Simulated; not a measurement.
## Charge state +1 of V_O (site 2) in SnO2 (P4_2/mnm)

How does the lattice of SnO2 (P4_2/mnm) respond to V_O (site 2) at charge +1, and which states lie at the filling edge? The model is a cell of 54 host atoms with 1 O taken out.

Method: plane-wave PAW DFT, r2SCAN; relaxation and single points of a defect supercell at fixed charge in a uniform background.

## Step 1: Starting point

The cell holds 53 atoms: 18 Sn and 35 O. Its edges and angles: a = 10.639 Å, b = 6.728 Å, c = 9.602 Å, α = 90.0°, β = 90.0°, γ = 108.4°. It derives from SnO2 (space group P4_2/mnm). Nearest the centre at fractional (0.537, 0.769, 0.667): Sn41 at 2.06 Å, Sn21 at 2.07 Å, Sn39 at 2.07 Å, O53 at 2.61 Å, O27 at 2.92 Å, O45 at 2.92 Å, O30 at 2.92 Å, O48 at 2.92 Å. The cell carries charge +1.

Screening for the image-charge correction: ε∞ = (4.60, 4.60, 4.91), ε0 = (13.48, 13.48, 10.42), from a response run on this crystal (DFPT, PBEsol) at that run's own cell.

The cell's shortest repeat is 6.7 Å.

The run is spin-polarised, with the moment locked to 1 μB.

## Step 2: Geometry, r2SCAN

Random displacements of about 0.05 Å break the site symmetry at the start, so that the relaxation can reach a distorted minimum if there is one. Forces are taken at one point at (¼, ¼, ¼). The cell holds 1 electron fewer than the neutral one, with a uniform background that keeps it neutral on the whole. The electron count is odd, so at least one spin is unpaired; this run locks the moment at 1 μB.

Input file qp1_M1.relax/input.yaml:

```yaml
crystal:
  lattice:
    - [9.51550307, 4.75775154, 0.0]
    - [-4.75775154, 4.75775154, 0.0]
    - [0.0, 0.0, 9.60204439]
  atoms:
    - { symbol: Sn, position: [0.0, 0.5, 0.16666667] }
    - { symbol: Sn, position: [0.33333333, 0.16666667, 0.16666667] }
    - { symbol: Sn, position: [0.66666667, 0.83333333, 0.16666667] }
    - { symbol: Sn, position: [0.0, 0.0, 0.0] }
    - { symbol: Sn, position: [0.33333333, 0.66666667, 0.0] }
    - { symbol: Sn, position: [0.66666667, 0.33333333, 0.0] }
    - { symbol: O, position: [0.0, 0.80594277, 0.16666667] }
    - { symbol: O, position: [0.33333333, 0.47260943, 0.16666667] }
    - { symbol: O, position: [0.66666667, 0.1392761, 0.16666667] }
    - { symbol: O, position: [0.0, 0.19405723, 0.16666667] }
    - { symbol: O, position: [0.33333333, 0.8607239, 0.16666667] }
    - { symbol: O, position: [0.66666667, 0.52739057, 0.16666667] }
    - { symbol: O, position: [0.20396184, 0.10198092, 0.0] }
    - { symbol: O, position: [0.53729518, 0.76864759, 0.0] }
    - { symbol: O, position: [0.87062851, 0.43531426, 0.0] }
    - { symbol: O, position: [0.12937149, 0.56468574, 0.0] }
    - { symbol: O, position: [0.46270482, 0.23135241, 0.0] }
    - { symbol: O, position: [0.79603816, 0.89801908, 0.0] }
    - { symbol: Sn, position: [0.0, 0.5, 0.5] }
    - { symbol: Sn, position: [0.33333333, 0.16666667, 0.5] }
    - { symbol: Sn, position: [0.66666667, 0.83333333, 0.5] }
    - { symbol: Sn, position: [0.0, 0.0, 0.33333333] }
    - { symbol: Sn, position: [0.33333333, 0.66666667, 0.33333333] }
    - { symbol: Sn, position: [0.66666667, 0.33333333, 0.33333333] }
    - { symbol: O, position: [0.0, 0.80594277, 0.5] }
    - { symbol: O, position: [0.33333333, 0.47260943, 0.5] }
    - { symbol: O, position: [0.66666667, 0.1392761, 0.5] }
    - { symbol: O, position: [0.0, 0.19405723, 0.5] }
    - { symbol: O, position: [0.33333333, 0.8607239, 0.5] }
    - { symbol: O, position: [0.66666667, 0.52739057, 0.5] }
    - { symbol: O, position: [0.20396184, 0.10198092, 0.33333333] }
    - { symbol: O, position: [0.53729518, 0.76864759, 0.33333333] }
    - { symbol: O, position: [0.87062851, 0.43531426, 0.33333333] }
    - { symbol: O, position: [0.12937149, 0.56468574, 0.33333333] }
    - { symbol: O, position: [0.46270482, 0.23135241, 0.33333333] }
    - { symbol: O, position: [0.79603816, 0.89801908, 0.33333333] }
    - { symbol: Sn, position: [0.0, 0.5, 0.83333333] }
    - { symbol: Sn, position: [0.33333333, 0.16666667, 0.83333333] }
    - { symbol: Sn, position: [0.66666667, 0.83333333, 0.83333333] }
    - { symbol: Sn, position: [0.0, 0.0, 0.66666667] }
    - { symbol: Sn, position: [0.33333333, 0.66666667, 0.66666667] }
    - { symbol: Sn, position: [0.66666667, 0.33333333, 0.66666667] }
    - { symbol: O, position: [0.0, 0.80594277, 0.83333333] }
    - { symbol: O, position: [0.33333333, 0.47260943, 0.83333333] }
    - { symbol: O, position: [0.66666667, 0.1392761, 0.83333333] }
    - { symbol: O, position: [0.0, 0.19405723, 0.83333333] }
    - { symbol: O, position: [0.33333333, 0.8607239, 0.83333333] }
    - { symbol: O, position: [0.66666667, 0.52739057, 0.83333333] }
    - { symbol: O, position: [0.20396184, 0.10198092, 0.66666667] }
    - { symbol: O, position: [0.87062851, 0.43531426, 0.66666667] }
    - { symbol: O, position: [0.12937149, 0.56468574, 0.66666667] }
    - { symbol: O, position: [0.46270482, 0.23135241, 0.66666667] }
    - { symbol: O, position: [0.79603816, 0.89801908, 0.66666667] }
  host:
    repeats: [1, 1, 3]
    atoms:
      - { symbol: Sn, position: [0.0, 0.5, 0.5] }
      - { symbol: Sn, position: [0.33333333, 0.16666667, 0.5] }
      # ... 16 more atoms of the perfect host
total_charge: 1
basis:
  ecutwfc: 500
  xc_grid: 2
hamiltonian:
  xc: r2scan
  pseudopotentials: { kind: paw, paw: { folder: soft_1 } }
kpoints:
  mp_grid: { grid: [1, 1, 1], shift: [0.25, 0.25, 0.25] }
magnetization:
  spin_polarized: true
  initial_magnetization: 1
  spin_locking: { lock_magnetization: hard }
scf:
  occupations: { method: fixed }
  max_iter: 60
output:
  forces: true
  charged_corrections:
    epsilon: [4.6, 4.6, 4.91]
    static_epsilon: [13.48, 13.48, 10.42]
    defect_position: [0.537295, 0.768648, 0.666667]
relax:
  f_tol: 0.02
  max_steps: 80
  random_displacement: { amplitude: 0.05, seed: 2973 }
checkpoint:
  write: "../qp1_M1.relax.run"
  compress: false
  write_wavefunctions: true
  write_every: 100000
```

Run with:

```sh
$ dft run input.yaml --threads 4 --pin off --max-ram 15073MiB --backend cpu --events-out ev --progress --plain --runs-dir out
```

Numbers of over 12 decimals in the logs are rounded to 6 here.

The program printed:

```text
[... repeated set-up lines and file paths are left out, and long positions are rounded to six places ...]
Warning: This run holds its total moment fixed (magnetization.spin_locking.lock_magnetization: hard) and mixes its density by anderson or broyden (scf.mixing.algorithm, typed or taken by auto). [...]
Engine: dft, aarch64-unknown-linux-gnu
Pseudopotentials: kind: paw
Pseudopotential: Sn, paw, valence charge 14, recommended cutoff 500 eV (meta_gga), soft_1/Sn.paw
Pseudopotential: O, paw, valence charge 6, recommended cutoff 500 eV (meta_gga), soft_1/O.paw
Functional definition: r2SCAN
  parameter k0 = 0.174
  parameter k1 = 0.065
  parameter a1 = 4.9479
  exchange = r2scan_x(k0 = k0, k1 = k1, a1 = a1)
  correlation = r2scan_c
Crystal: 53 atoms, lattice volume = 652.061 Å³
Basis set: ecut = 500 eV, 16551 PW (Γ), exchange–correlation on 160×100×144 points (8 copies of the dense FFT grid, shifted against one another)
Bands: 284, of which v1, the nominal top of the filled ones, is band 231 counted from 1 (230 counted from 0)
Symmetry: 1 space group operations
k-points: 1
Non-local potential: Sn, projectors of the file, l = 0: 2, l = 1: 2, l = 2: 2, l = 3: 1
Non-local potential: O, projectors of the file, l = 0: 2, l = 1: 2, l = 2: 1
PAW form: soft (Blöchl's): semilocal exchange-correlation on the pseudo side does not see the compensation charge
PAW frozen core: Sn, regenerated for the run's functional (the file was generated under x = pbe(κ = 0.804, μ = 0.219515), c = pbe(β = 0.066725))
PAW frozen core: O, regenerated for the run's functional (the file was generated under x = pbe(κ = 0.804, μ = 0.219515), c = pbe(β = 0.066725))
PAW one-centre angular grid: Sn, 590 points (default); XC on 160 Gauss nodes
PAW one-centre angular grid: O, 302 points (default); XC on 160 Gauss nodes
Initial density: superposition of atomic densities (chi_scale 0.1, normalization cell, long waves kept (reshape's long-wave potential 0.27 eV rms))
Starting moments: Σ|m| = 1 μB on 53 of 53 sites
Initial wavefunctions: pseudopotential atomic-orbital guess
Functional: x = r2scan, c = r2scan; τ floored in thin density (d = 2e-4 eV/Å³)
SCF iter   1: F=—  HF=-128614.869772 eV  |F-HF|=—  |Δ(HF+E_count)|=         —  Δρ=4.30e-2 (↑4.18e-2 ↓4.30e-2)  dr2=3.77e1  dr2_τ=1.13e0  dr2_m=5.22e-2  M=1.000 μB ∫|m|=1.043 μB  β_m=1.20  ethr=3.10e-3  ⟨swp⟩=4.0  Hψ=1806  notcnv=0  defer=102
preconditioner: auto → Resta (q_TF=auto, 2.575 Å⁻¹)  ε∞=3.2  [insulator: Δε(μ)=1.611 eV  Ē_g=21.091 eV  n_scr=180 (ndim 8)  ℏωp=31.2 eV  f_vac=0.001  ε∞_Penn≈3.2]
spin=Collinear: Resta preconditioning applied to the charge; magnetization (m = ρ↑ − ρ↓) channel mixes plain (no charge-response kernel on spin).
SCF iter   2: F=—  HF=-128611.362570 eV  |F-HF|=—  |Δ(HF+E_count)|=    3.51e0  Δρ=2.74e-2 (↑2.74e-2 ↓2.72e-2)  dr2=1.40e1  dr2_τ=9.74e-2  dr2_m=8.39e-4  M=1.000 μB ∫|m|=1.121 μB  β_m=1.20  ethr=3.10e-3  ⟨swp⟩=3.0  Hψ=1078  notcnv=0  defer=100  κ⁻¹=1.0e0(r=1)
SCF iter   3: F=—  HF=-128611.366805 eV  |F-HF|=—  |Δ(HF+E_count)|=   4.23e-3  Δρ=1.38e-2 (↑1.36e-2 ↓1.38e-2)  dr2=2.53e0  dr2_τ=3.41e-2  dr2_m=9.14e-4  M=1.000 μB ∫|m|=1.126 μB  β_m=1.20  ethr=3.03e-3  ⟨swp⟩=3.0  Hψ=1010  notcnv=0  defer=101  κ⁻¹=8.3e-2(r=2)
SCF iter   4: F=—  HF=-128611.539494 eV  |F-HF|=—  |Δ(HF+E_count)|=   1.73e-1  Δρ=6.40e-3 (↑6.40e-3 ↓6.37e-3)  dr2=4.55e-1  dr2_τ=1.15e-2  dr2_m=3.90e-4  M=1.000 μB ∫|m|=1.118 μB  β_m=1.20  ethr=5.48e-4  ⟨swp⟩=3.0  Hψ=935  notcnv=0  defer=103  κ⁻¹=1.4e-2(r=3)
SCF iter   5: F=—  HF=-128611.611978 eV  |F-HF|=—  |Δ(HF+E_count)|=   7.25e-2  Δρ=1.41e-3 (↑1.41e-3 ↓1.35e-3)  dr2=2.48e-2  dr2_τ=5.95e-4  dr2_m=2.21e-4  M=1.000 μB ∫|m|=1.119 μB  β_m=1.20  ethr=9.88e-5  ⟨swp⟩=2.5  Hψ=666  notcnv=0  defer=103  κ⁻¹=4.7e-4(r=4)
SCF iter   6: F=—  HF=-128611.624449 eV  |F-HF|=—  |Δ(HF+E_count)|=   1.25e-2  Δρ=7.66e-4 (↑7.08e-4 ↓7.66e-4)  dr2=6.33e-3  dr2_τ=1.60e-4  dr2_m=1.39e-4  M=1.000 μB ∫|m|=1.122 μB  β_m=1.20  ethr=5.38e-6  ⟨swp⟩=2.0  Hψ=894  notcnv=0  defer=103  κ⁻¹=3.0e-4(r=5)
SCF iter   7: F=—  HF=-128611.628904 eV  |F-HF|=—  |Δ(HF+E_count)|=   4.46e-3  Δρ=2.56e-4 (↑2.50e-4 ↓2.56e-4)  dr2=7.79e-4  dr2_τ=1.95e-5  dr2_m=5.22e-6  M=1.000 μB ∫|m|=1.122 μB  β_m=1.20  ethr=1.37e-6  ⟨swp⟩=2.0  Hψ=1033  notcnv=0  defer=103  κ⁻¹=1.8e-5(r=6)
SCF iter   8: F=—  HF=-128611.628898 eV  |F-HF|=—  |Δ(HF+E_count)|=   6.01e-6  Δρ=1.05e-4 (↑1.05e-4 ↓9.90e-5)  dr2=1.67e-4  dr2_τ=3.46e-6  dr2_m=2.03e-6  M=1.000 μB ∫|m|=1.121 μB  β_m=1.20  ethr=1.69e-7  ⟨swp⟩=2.0  Hψ=884  notcnv=0  defer=103  κ⁻¹=7.0e-6(r=7)
SCF iter   9: F=—  HF=-128611.628926 eV  |F-HF|=—  |Δ(HF+E_count)|=   2.77e-5  Δρ=2.88e-5 (↑2.87e-5 ↓2.88e-5)  dr2=1.33e-5  dr2_τ=2.85e-7  dr2_m=3.63e-7  M=1.000 μB ∫|m|=1.121 μB  β_m=1.20  ethr=3.62e-8  ⟨swp⟩=2.0  Hψ=931  notcnv=0  defer=103  κ⁻¹=1.2e-6(r=8)
SCF iter  10: F=-128611.628938 eV  HF=-128611.628937 eV  |F-HF|=9.01e-7  |Δ(HF+E_count)|=   1.12e-5  Δρ=1.77e-5 (↑1.75e-5 ↓1.77e-5)  dr2=3.78e-6  dr2_τ=1.20e-7  dr2_m=2.21e-8  M=1.000 μB ∫|m|=1.121 μB  ethr=2.17e-9  ⟨swp⟩=3.5  Hψ=1463  notcnv=0
SCF 1 converged in 10 iterations: F = -128611.628938 eV  dr2 = 3.78e-6
  greatest PAW one-centre occupation: 0.995 electrons in one spin orbital (limit 2), on the Sn atom at site 37 (counted from 0), in its partial waves of l = 2
relax step   1: F+E_penalty+E_count = -128611.62893788 eV  Δ(F+E_penalty+E_count) = +0.000e0 eV  max|allowed force component| = 1.830e0 eV/Å  Δτ_max = 0.0000 Å  (10 SCF iters, dr2 threshold 1.00e-5 eV, accepted)
[... the SCF cycles and remarks between the steps are left out from here to the last step ...]
relax step   2: F+E_penalty+E_count = -128612.85762595 eV  Δ(F+E_penalty+E_count) = -1.229e0 eV  max|allowed force component| = 9.974e-1 eV/Å  Δτ_max = 0.1100 Å  (7 SCF iters, dr2 threshold 1.00e-4 eV, accepted)
relax step   3: F+E_penalty+E_count = -128613.08504349 eV  Δ(F+E_penalty+E_count) = -2.274e-1 eV  max|allowed force component| = 4.696e-2 eV/Å  Δτ_max = 0.0575 Å  (7 SCF iters, dr2 threshold 6.22e-5 eV, accepted)
relax step   4: F+E_penalty+E_count = -128613.08504916 eV  Δ(F+E_penalty+E_count) = -5.668e-6 eV  max|allowed force component| = 4.617e-2 eV/Å  Δτ_max = 0.0000 Å  (5 SCF iters, accepted)
relax step   5: F+E_penalty+E_count = -128613.08637042 eV  Δ(F+E_penalty+E_count) = -1.321e-3 eV  max|allowed force component| = 2.976e-2 eV/Å  Δτ_max = 0.0043 Å  (8 SCF iters, accepted)
relax step   6: F+E_penalty+E_count = -128613.08624928 eV  Δ(F+E_penalty+E_count) = +1.211e-4 eV  max|allowed force component| = 2.953e-2 eV/Å  Δτ_max = 0.0061 Å  (8 SCF iters, rejected (line search))
SCF iter   1: F=—  HF=-128613.085284 eV  |F-HF|=—  |Δ(HF+E_count)|=         —  Δρ=4.20e-4 (↑4.15e-4 ↓4.20e-4)  dr2=1.38e-3  dr2_τ=8.12e-3  dr2_m=9.21e-6  M=1.000 μB ∫|m|=1.098 μB  β_m=1.20  ethr=2.57e-6  ⟨swp⟩=5.0  Hψ=1275  notcnv=0  defer=103
SCF iter   2: F=—  HF=-128613.087023 eV  |F-HF|=—  |Δ(HF+E_count)|=   1.74e-3  Δρ=2.85e-4 (↑2.85e-4 ↓2.84e-4)  dr2=7.60e-4  dr2_τ=1.66e-5  dr2_m=1.79e-7  M=1.000 μB ∫|m|=1.098 μB  β_m=1.20  ethr=2.99e-7  ⟨swp⟩=2.0  Hψ=1081  notcnv=0  defer=103  κ⁻¹=1.0e0(r=1)
SCF iter   3: F=—  HF=-128613.087040 eV  |F-HF|=—  |Δ(HF+E_count)|=   1.71e-5  Δρ=1.67e-4 (↑1.67e-4 ↓1.67e-4)  dr2=2.92e-4  dr2_τ=7.18e-6  dr2_m=7.81e-8  M=1.000 μB ∫|m|=1.098 μB  β_m=1.20  ethr=1.65e-7  ⟨swp⟩=1.0  Hψ=470  notcnv=0  defer=98  κ⁻¹=1.4e-2(r=2)
SCF iter   4: F=—  HF=-128613.087090 eV  |F-HF|=—  |Δ(HF+E_count)|=   4.99e-5  Δρ=3.12e-5 (↑3.12e-5 ↓3.12e-5)  dr2=2.10e-5  dr2_τ=2.19e-7  dr2_m=1.90e-8  M=1.000 μB ∫|m|=1.098 μB  β_m=1.20  ethr=6.34e-8  ⟨swp⟩=2.0  Hψ=929  notcnv=0  defer=98  κ⁻¹=2.3e-4(r=3)
SCF iter   5: F=—  HF=-128613.086778 eV  |F-HF|=—  |Δ(HF+E_count)|=   3.12e-4  Δρ=1.93e-5 (↑1.93e-5 ↓1.91e-5)  dr2=5.64e-6  dr2_τ=1.02e-7  dr2_m=2.82e-8  M=1.000 μB ∫|m|=1.098 μB  β_m=1.20  ethr=4.55e-9  ⟨swp⟩=3.0  Hψ=942  notcnv=0  defer=98  κ⁻¹=1.7e-4(r=4)
SCF iter   6: F=—  HF=-128613.086780 eV  |F-HF|=—  |Δ(HF+E_count)|=   2.14e-6  Δρ=8.18e-6 (↑7.92e-6 ↓8.18e-6)  dr2=6.95e-7  dr2_τ=2.18e-8  dr2_m=8.23e-9  M=1.000 μB ∫|m|=1.098 μB  β_m=1.20  ethr=1.22e-9  ⟨swp⟩=2.0  Hψ=931  notcnv=0  defer=98  κ⁻¹=4.9e-5(r=5)
SCF iter   7: F=—  HF=-128613.086780 eV  |F-HF|=—  |Δ(HF+E_count)|=   5.48e-7  Δρ=4.34e-6 (↑4.31e-6 ↓4.34e-6)  dr2=2.05e-7  dr2_τ=6.64e-9  dr2_m=1.75e-9  M=1.000 μB ∫|m|=1.098 μB  β_m=1.20  ethr=1.51e-10  ⟨swp⟩=2.0  Hψ=734  notcnv=0  defer=98  κ⁻¹=1.1e-5(r=6)
SCF iter   8: F=-128613.086781 eV  HF=-128613.086781 eV  |F-HF|=6.02e-8  |Δ(HF+E_count)|=   2.73e-7  Δρ=2.37e-6 (↑2.37e-6 ↓2.37e-6)  dr2=6.75e-8  dr2_τ=1.37e-9  dr2_m=3.42e-10  M=1.000 μB ∫|m|=1.098 μB  ethr=2.17e-11  ⟨swp⟩=3.5  Hψ=1499  notcnv=0
SCF 7 converged in 8 iterations: F = -128613.086781 eV  dr2 = 6.75e-8
relax step   7: F+E_penalty+E_count = -128613.08678057 eV  Δ(F+E_penalty+E_count) = -4.102e-4 eV  max|allowed force component| = 1.619e-2 eV/Å  Δτ_max = 0.0030 Å  (8 SCF iters, accepted)
NSCF: frozen V_eff on 1 k-points
the band table was solved once a step of the walk had ended and its energy, with any forces and stress, was formed, with the checks that follow a solve (2563 applications of the Hamiltonian). They found nothing against the state; [...]
iter 1 solved again at ethr=1.47e-11 eV; its pass at ethr=3.10e-3 eV (dr2=6.75e-8 eV) is discarded
SCF iter   1: F=—  HF=-128613.086781 eV  |F-HF|=—  |Δ(HF+E_count)|=         —  Δρ=2.37e-6 (↑2.37e-6 ↓2.37e-6)  dr2=6.75e-8  dr2_τ=1.37e-9  dr2_m=3.42e-10  M=1.000 μB ∫|m|=1.098 μB  β_m=1.20  ethr=1.47e-11  ⟨swp⟩=1.0  Hψ=1580  notcnv=0
SCF iter   2: F=-128613.086781 eV  HF=-128613.086781 eV  |F-HF|=3.65e-8  |Δ(HF+E_count)|=   2.99e-8  Δρ=1.75e-6 (↑1.75e-6 ↓1.75e-6)  dr2=3.81e-8  dr2_τ=7.99e-10  dr2_m=1.88e-11  M=1.000 μB ∫|m|=1.098 μB  ethr=1.46e-11  ⟨swp⟩=3.0  Hψ=1153  notcnv=0
SCF 8 converged in 2 iterations: F = -128613.086781 eV  dr2 = 3.81e-8
NSCF: frozen V_eff on 1 k-points
the band table was solved once a step of the walk had ended and its energy, with any forces and stress, was formed, with the checks that follow a solve (1822 applications of the Hamiltonian). They found nothing against the state; [...]
SCF converged after 2 iterations
Stability not checked: this state was not tested for a lower state beside it, because the mixer in use, unlike msr1, does not test its closes by its own steps (another_mixer; see scf.mixing.algorithm and scf.lower_state_search)
Magnetization: 1.0000 μB (231.0000 up, 230.0000 down)
Absolute magnetization: 1.1069 μB (∫|ρ↑−ρ↓|, with the PAW one-centre terms)
Spin contamination: 0.0028 ħ² per cell (⟨S²⟩ above its minimum at these occupations)
Per-site moments (μB) at R_I (Å): [(0.000251396, 0.848187), (0.00026795, 0.849352), (0.0014403, 0.847430), [... 50 left out ...]
Free energy (F): -128613.086781 eV
Harris-Foulkes:  -128613.086781 eV  (|F-HF|=3.65e-8)
Internal energy: -128613.086781 eV  (E = F + TS)
E sigma→0 (E₀):  -128613.086781 eV
Fermi energy:    10.254447 (↑ 10.254447, ↓ 8.517625) eV
--- Per-component energies (eV) ---
  E_band       = -1514.350044
  E_kinetic    = 9004.236628
  E_local      = -28985.194369  (includes V_loc(G=0)·N_el)
  E_nonlocal   = 4426.072794
  E_hartree    = 13250.321534
  E_xc         = -4534.333840
  E_vxc        = -5065.808426  (∫ρ·V_xc dr)
  E_paw        = -84972.769067  (= ΣΔE_a)
  E_vpaw       = -7712.231201  (= ΣTr[D̂ρ^β])
  E_aug_tail   = 0.010874  (compensation charges beyond the density's cutoff)
  E_vtau       = 317.920752  (kinetic-family band-sum trace: ∫τ·v_τ [+ j·A + Jᵃ·Aᵃ] dr)
  E_ewald      = -36813.549176
  E_core_change = 12.117842  (= ΣΔE_core)
  E_smearing   = -0.000000  (= −TS)
  E_closure    = 0.000000  (closes the sum)
  E_deformation_potential = 17.507002  (in the stress; not in F)
  Σ components = -128613.086781   (vs F -128613.086781, Δ=0.00e0)
--- Forces (eV/Å), atoms counted from 1 ---
  atom   1  Sn     0.00574964    -0.00096864    -0.00177260
  atom   2  Sn    -0.00468753    -0.00404849    -0.00046325
  [... 18 atoms left out ...]
  atom  21  Sn     0.00371274     0.00273703    -0.00185744
  [... 4 atoms left out ...]
  atom  26  O      0.00113320     0.00253645     0.00349776
  atom  27  O      0.00068078     0.00017359     0.00027880
  [... 2 atoms left out ...]
  atom  30  O     -0.00029060     0.00066219    -0.00095735
  [... 8 atoms left out ...]
  atom  39  Sn    -0.01615332    -0.00970310    -0.00258705
  [... 1 atom left out ...]
  atom  41  Sn    -0.01004750    -0.01051210     0.00383866
  [... 2 atoms left out ...]
  atom  44  O      0.00081354     0.00057610    -0.00454390
  atom  45  O      0.00364922     0.00119676     0.00101568
  [... 2 atoms left out ...]
  atom  48  O      0.00232142     0.00021023    -0.00020778
  [... 4 atoms left out ...]
  atom  53  O      0.00738624     0.00993424    -0.00766228
  max |Σ_I F_I| component: 1.81e-3 eV/Å
--- Charged-cell corrections in eV (Makov–Payne, q = +1.000 e, ε = [13.480, 13.480, 10.420]) ---
  F (periodic)     = -128613.086781  (uncorrected; the corrections below are reported, never added to it)
  E_corr1          = +0.176891  (monopole, q²α_M/2ε̄L, of the cell on which ε is isotropic)
  F Makov-Payne    = -128612.909890  (F + E_corr1; no measured alignment; for a localised charge, not one spread in a band: unchecked)
  no potential alignment in this run, which stands beside a crystal: run the host's input off dft write-host-input, and read the two finished runs by dft place-levels (neither reads a slab, a wire or a sheet, whose cell leaves a vacuum)
--- Band table (eV) ---
  k-point 0 ↑: bands = ["-12.8405", "-12.8218", "-12.8101", "-12.7351", [... 276 left out ...] "20.4840", "20.5759", "20.6918", "20.7633"]
  k-point 0 ↓: bands = ["-12.8202", "-12.8051", "-12.7957", "-12.7172", [... 276 left out ...] "20.5045", "20.5909", "20.7125", "20.8116"]
--- Relaxed structure (7 steps of the walk, 6 accepted, 0 SCFs on fresh bases) ---
  F+E_penalty+E_count = -128613.08678057 eV   max|allowed force component| = 1.619e-2 eV/Å
  atoms:
    - { symbol: Sn, position: [0.001443, 0.500091, 0.166247] }
    - { symbol: Sn, position: [0.333373, 0.166172, 0.166240] }
    [... 18 atoms left out ...]
    - { symbol: Sn, position: [0.672004, 0.835256, 0.494315] }
    [... 4 atoms left out ...]
    - { symbol: O, position: [0.338564, 0.476397, 0.502425] }
    - { symbol: O, position: [0.663172, 0.135511, 0.500557] }
    [... 2 atoms left out ...]
    - { symbol: O, position: [0.664108, 0.526634, 0.500515] }
    [... 8 atoms left out ...]
    - { symbol: Sn, position: [0.672549, 0.835725, 0.838454] }
    [... 1 atom left out ...]
    - { symbol: Sn, position: [0.320811, 0.659856, 0.666177] }
    [... 2 atoms left out ...]
    - { symbol: O, position: [0.338919, 0.476685, 0.829971] }
    - { symbol: O, position: [0.663377, 0.135785, 0.831970] }
    [... 2 atoms left out ...]
    - { symbol: O, position: [0.663834, 0.526734, 0.831980] }
    [... 4 atoms left out ...]
    - { symbol: O, position: [0.791907, 0.895533, 0.666305] }
```

The job ended after 3.4 min (4 threads of Arm Neoverse V2, shared host; peak memory 2.9 GiB).

(Part 1 of 2 ends here.)

[Logs are printed without paths, hosts, clocks, repeated set-up lines and the standing remarks that a program may print on its own settings, such as how far it seeks lower states.]

[Hosts, paths, dates, database ids (printed as entryN), source tags and the programs' standing remarks are cut or masked in the printed files.]

[A defect's name tells the site on which it was built; relaxed atoms can leave that site.]

[For some hosts the program warned that the k-mesh of the response run may be too coarse for force constants and the static dielectric constant; such warnings are not shown here.]
